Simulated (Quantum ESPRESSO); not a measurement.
# KNi2S2: parallel and opposed starts

Does KNi2S2 prefer parallel or opposed moments, or none?

Main program and level: Quantum ESPRESSO 7.5; PBE with U = 4.8 eV on Ni d (ortho-atomic projectors); plane waves with GBRV 1.5 PBE potentials, no spin-orbit coupling.

## (1) Starting point

The structure is tetragonal, space group I4/mmm (No. 139). Conventional cell: a = 3.791 Å, b = 3.791 Å, c = 12.829 Å, α = 90.00°, β = 90.00°, γ = 90.00°. K has 8 S at 3.23 Å nearest. Ni has 4 S at 2.36 Å nearest. Nearest to S lie 4 Ni at 2.36 Å and 4 K at 3.23 Å. Farther neighbours and most contacts between anions are not listed.

The cell comes from the Crystallography Open Database.

## (2) Start 1: ferro ++

The signs are those of the starting moments on the seeded atoms, the atoms that are given a moment.

Input file pw.in:

```
&CONTROL
  calculation = 'scf'
  prefix = 'pwscf'
  outdir = './tmp'
  pseudo_dir = './pseudo'
  disk_io = 'nowf'
/
&SYSTEM
  ibrav = 0
  nat = 5
  ntyp = 3
  ecutwfc = 40
  ecutrho = 280
  nbnd = 40
  occupations = 'smearing'
  smearing = 'fd'
  degauss = 0.00734986
  nspin = 2
  starting_magnetization(1) = 0
  starting_magnetization(2) = 0.1111
  starting_magnetization(3) = 0
/
&ELECTRONS
  conv_thr = 1d-08
  electron_maxstep = 150
  mixing_beta = 0.3
/
ATOMIC_SPECIES
K      39.0983 k_pbe_v1.4.uspp.F.UPF
Ni     58.6934 ni_pbe_v1.4.uspp.F.UPF
S      32.0600 s_pbe_v1.4.uspp.F.UPF
CELL_PARAMETERS angstrom
  -1.8955000000    1.8955000000    6.4145000000
   1.8955000000   -1.8955000000    6.4145000000
   1.8955000000    1.8955000000   -6.4145000000
ATOMIC_POSITIONS crystal
K       0.0000000000    0.0000000000    0.0000000000
Ni      0.7500000000    0.2500000000    0.5000000000
Ni      0.2500000000    0.7500000000    0.5000000000
S       0.3600000000    0.3600000000    0.0000000000
S       0.6400000000    0.6400000000    0.0000000000
K_POINTS automatic
8 8 8 0 0 0
HUBBARD {ortho-atomic}
U Ni-3d 4.8000
```

Command:

```bash
$ OMP_NUM_THREADS=1 mpirun -n 4 pw.x -nk 4 -in pw.in > pw.out
```

Output:

```text
Program PWSCF v.7.5 starts

     Message from routine setup:
     using ibrav=0 with symmetry is DISCOURAGED, use correct ibrav instead

     K-points division:     npool     =       4
     Subspace diagonalization in iterative solution of the eigenvalue problem:

     G-vector sticks info
     --------------------
     sticks:   dense  smooth     PW     G-vecs:    dense   smooth      PW
     Sum        2715    1565    561                49161    21333    4557

     Using Slab Decomposition

     bravais-lattice index     =            0
     lattice parameter (alat)  =      13.1376  a.u.
     unit-cell volume          =     622.1097 (a.u.)^3
     number of atoms/cell      =            5
     number of atomic types    =            3
     number of electrons       =        57.00
     number of Kohn-Sham states=           40
     kinetic-energy cutoff     =      40.0000  Ry
     charge density cutoff     =     280.0000  Ry
     scf convergence threshold =      1.0E-08
     mixing beta               =       0.3000
     number of iterations used =            8  plain     mixing
     Exchange-correlation=  SLA  PW   PBX  PBC
                           (   1   4   3   4   0   0   0)
     Hubbard projectors: ortho-atomic
     Hubbard parameters of DFT+U (Dudarev formulation) in eV:
     U(Ni-3d) =  4.8000

     Internal variables: lda_plus_u =T, lda_plus_u_kind = 0

     Internal variables: orbital_resolved =F, hub_pot_fix =F, apply_U = F

     celldm(1)=  13.137559  celldm(2)=   0.000000  celldm(3)=   0.000000
     celldm(4)=   0.000000  celldm(5)=   0.000000  celldm(6)=   0.000000

     crystal axes: (cart. coord. in units of alat)
               a(1) = (  -0.272652   0.272652   0.922671 )
               a(2) = (   0.272652  -0.272652   0.922671 )
               a(3) = (   0.272652   0.272652  -0.922671 )

     reciprocal axes: (cart. coord. in units 2 pi/alat)
               b(1) = ( -0.000000  1.833842  0.541905 )
               b(2) = (  1.833842 -0.000000  0.541905 )
               b(3) = (  1.833842  1.833842  0.000000 )

     PseudoPot. # 1 for K  read from file:
     k_pbe_v1.4.uspp.F.UPF
     Pseudo is Ultrasoft + core correction, Zval =  9.0
     Generated by new atomic code, or converted to UPF format
     Using radial grid of  841 points,  6 beta functions with:
                l(1) =   0
                l(2) =   0
                l(3) =   1
                l(4) =   1
                l(5) =   2
                l(6) =   2
     Q(r) pseudized with  6 coefficients,  rinner =    1.500   1.500   1.500
                                                       1.500   1.500

     PseudoPot. # 2 for Ni read from file:
     ni_pbe_v1.4.uspp.F.UPF
     Pseudo is Ultrasoft + core correction, Zval = 18.0
     Generated by new atomic code, or converted to UPF format
     Using radial grid of  865 points,  6 beta functions with:
                l(1) =   0
                l(2) =   0
                l(3) =   1
                l(4) =   1
                l(5) =   2
                l(6) =   2
     Q(r) pseudized with 10 coefficients,  rinner =    0.980   0.980   0.980
                                                       0.980   0.980

     PseudoPot. # 3 for S  read from file:
     s_pbe_v1.4.uspp.F.UPF
     Pseudo is Ultrasoft + core correction, Zval =  6.0
     Generated by new atomic code, or converted to UPF format
     Using radial grid of  907 points,  6 beta functions with:
                l(1) =   0
                l(2) =   0
                l(3) =   1
                l(4) =   1
                l(5) =   2
                l(6) =   2
     Q(r) pseudized with  8 coefficients,  rinner =    1.300   1.300   1.300
                                                       1.300   1.300

     atomic species   valence    mass     pseudopotential
     K                 9.00    39.09830     K ( 1.00)
     Ni               18.00    58.69340     Ni( 1.00)
     S                 6.00    32.06000     S ( 1.00)

     Starting magnetic structure
     atomic species   magnetization
     K               0.000
     Ni              0.111
     S               0.000

     16 Sym. Ops., with inversion, found

   Cartesian axes

     site n.     atom                  positions (alat units)
         1        K      tau(   1) = (   0.0000000   0.0000000   0.0000000  )
         2        Ni     tau(   2) = (   0.0000000   0.2726516   0.4613356  )
         3        Ni     tau(   3) = (   0.2726516   0.0000000   0.4613356  )
         4        S      tau(   4) = (   0.0000000  -0.0000000   0.6643233  )
         5        S      tau(   5) = (   0.0000000   0.0000000   1.1810192  )

     number of k points=    59  Fermi-Dirac smearing, width (Ry)=  0.0073
                       cart. coord. in units 2pi/alat
        k(    1) = (   0.0000000   0.0000000   0.0000000), wk =   0.0019531
        k(    2) = (   0.2292303   0.2292303   0.0000000), wk =   0.0078125
        k(    3) = (   0.4584606   0.4584606   0.0000000), wk =   0.0078125
        k(    4) = (   0.6876909   0.6876909   0.0000000), wk =   0.0078125
        k(    5) = (  -0.9169212  -0.9169212   0.0000000), wk =   0.0039062
        [... 54 further k-points ...]

     Dense  grid:    49161 G-vectors     FFT dimensions: (  72,  72,  72)

     Smooth grid:    21333 G-vectors     FFT dimensions: (  54,  54,  54)

     Check: negative core charge=   -0.000007
     Generating pointlists ...
     new r_m :   0.1915 (alat units)  2.5153 (a.u.) for type    1
     new r_m :   0.1402 (alat units)  1.8421 (a.u.) for type    2
     new r_m :   0.1402 (alat units)  1.8421 (a.u.) for type    3

     Initial potential from superposition of free atoms

     starting charge      52.4965, renormalised to      57.0000

     STARTING HUBBARD OCCUPATIONS:

     =================== HUBBARD OCCUPATIONS ===================
     ------------------------ ATOM    2 ------------------------
     Tr[ns(  2)] (up, down, total) =   5.00000  3.00000  8.00000
     Atomic magnetic moment for atom   2 =   2.00000
     [... lines left out ...]
     ------------------------ ATOM    3 ------------------------
     Tr[ns(  3)] (up, down, total) =   5.00000  3.00000  8.00000
     Atomic magnetic moment for atom   3 =   2.00000
     [... lines left out ...]
     Number of occupied Hubbard levels =   16.0000

     Atomic wfc used for Hubbard projectors are orthogonalized

     Starting wfcs are   42 randomized atomic wfcs

     Self-consistent Calculation

     iteration #  1     ecut=    40.00 Ry     beta= 0.30
     Davidson diagonalization with overlap
     ethr =  1.00E-02,  avg # of iterations =  7.1

     =================== HUBBARD OCCUPATIONS ===================
     ------------------------ ATOM    2 ------------------------
     Tr[ns(  2)] (up, down, total) =   1.59533  0.70705  2.30238
     Atomic magnetic moment for atom   2 =   0.88828
     [... lines left out ...]
     ------------------------ ATOM    3 ------------------------
     Tr[ns(  3)] (up, down, total) =   1.59533  0.70705  2.30238
     Atomic magnetic moment for atom   3 =   0.88828
     [... lines left out ...]
     Number of occupied Hubbard levels =    4.6048

     total energy              =    -763.83453982 Ry
     estimated scf accuracy    <      83.94743137 Ry

     total magnetization       =     1.62 Bohr mag/cell
     absolute magnetization    =     2.07 Bohr mag/cell

     iteration #  2     ecut=    40.00 Ry     beta= 0.30
     Davidson diagonalization with overlap
     ethr =  1.00E-02,  avg # of iterations =  4.9

     total energy              =    -787.51673321 Ry
     estimated scf accuracy    <      56.70107798 Ry

     total magnetization       =     0.19 Bohr mag/cell
     absolute magnetization    =     0.23 Bohr mag/cell

     iteration #  3     ecut=    40.00 Ry     beta= 0.30
     Davidson diagonalization with overlap
     ethr =  1.00E-02,  avg # of iterations =  2.5

     total energy              =    -790.03579381 Ry
     estimated scf accuracy    <       9.77732874 Ry

     total magnetization       =     0.44 Bohr mag/cell
     absolute magnetization    =     0.49 Bohr mag/cell

     [... further iterations left out ...]

     iteration # 21     ecut=    40.00 Ry     beta= 0.30
     Davidson diagonalization with overlap
     ethr =  1.33E-08,  avg # of iterations =  1.8

     total energy              =    -791.58467867 Ry
     estimated scf accuracy    <       0.00000072 Ry

     total magnetization       =     2.98 Bohr mag/cell
     absolute magnetization    =     3.14 Bohr mag/cell

     iteration # 22     ecut=    40.00 Ry     beta= 0.30
     Davidson diagonalization with overlap
     ethr =  1.26E-09,  avg # of iterations =  4.2

     total energy              =    -791.58467971 Ry
     estimated scf accuracy    <       0.00000006 Ry

     total magnetization       =     2.98 Bohr mag/cell
     absolute magnetization    =     3.14 Bohr mag/cell

     iteration # 23     ecut=    40.00 Ry     beta= 0.30
     Davidson diagonalization with overlap
     ethr =  1.05E-10,  avg # of iterations =  4.5

     total energy              =    -791.58467988 Ry
     estimated scf accuracy    <       0.00000008 Ry

     total magnetization       =     2.98 Bohr mag/cell
     absolute magnetization    =     3.14 Bohr mag/cell

     iteration # 24     ecut=    40.00 Ry     beta= 0.30
     Davidson diagonalization with overlap
     ethr =  1.05E-10,  avg # of iterations =  1.2

     Magnetic moment per site  (integrated on atomic sphere of radius R)
     atom   1 (R=0.191)  charge=  7.9590  magn=  0.0169
     atom   2 (R=0.140)  charge= 16.3785  magn=  1.1259
     atom   3 (R=0.140)  charge= 16.3785  magn=  1.1259
     atom   4 (R=0.140)  charge=  3.9814  magn=  0.2596
     atom   5 (R=0.140)  charge=  3.9814  magn=  0.2596

     End of self-consistent calculation

     =================== HUBBARD OCCUPATIONS ===================
     ------------------------ ATOM    2 ------------------------
     Tr[ns(  2)] (up, down, total) =   4.87788  3.76652  8.64440
     Atomic magnetic moment for atom   2 =   1.11136
     [... lines left out ...]
     ------------------------ ATOM    3 ------------------------
     Tr[ns(  3)] (up, down, total) =   4.87788  3.76652  8.64440
     Atomic magnetic moment for atom   3 =   1.11136
     [... lines left out ...]
     Number of occupied Hubbard levels =   17.2888

     Number of k-points >= 100: set verbosity='high' to print the bands.

     the Fermi energy is     8.6848 ev

!    total energy              =    -791.58468018 Ry
     estimated scf accuracy    <          1.7E-09 Ry
     smearing contrib. (-TS)   =      -0.00857794 Ry
     internal energy E=F+TS    =    -791.57610224 Ry

     The total energy is F=E-TS. E is the sum of the following terms:
     one-electron contribution =    -743.68330646 Ry
     hartree contribution      =     394.62359989 Ry
     xc contribution           =     -97.36276185 Ry
     ewald contribution        =    -345.49353848 Ry
     Hubbard energy            =       0.33990466 Ry

     total magnetization       =     2.98 Bohr mag/cell
     absolute magnetization    =     3.14 Bohr mag/cell

     convergence has been achieved in  24 iterations

=------------------------------------------------------------------------------=
   JOB DONE.
=------------------------------------------------------------------------------=
```

Wall time 5.5 min (4 MPI ranks of Arm Neoverse V2, shared host); peak memory 0.95 GiB.

Spin moment in the atom's sphere by atom:

```tsv
atom	spin moment in the atom's sphere (μB)
K1	0.02
Ni2	1.13
Ni3	1.13
S4	0.26
S5	0.26
```

Read from the output:

| Quantity | Value |
| --- | --- |
| smearing term TS | 0.1167 eV |
| magnetization | 2.978 μB |
| absolute magnetization | 3.143 μB |
| final state | ferromagnetic |

(Continued in part 2 of 2.)

[Logs and program files are shortened in this print: banners, set-up blocks, solver, clock and traceback lines can be left out without a mark of their own.]

[Logs are printed without paths, hosts, clocks, repeated set-up lines and the standing remarks that a program may print on its own settings, such as how far it seeks lower states.]

[Hosts, paths, dates, database ids (printed as entryN), source tags and the programs' standing remarks are cut or masked in the printed files.]

[Where a cell is said to come from a database of computed structures, the database is the Materials Project.]
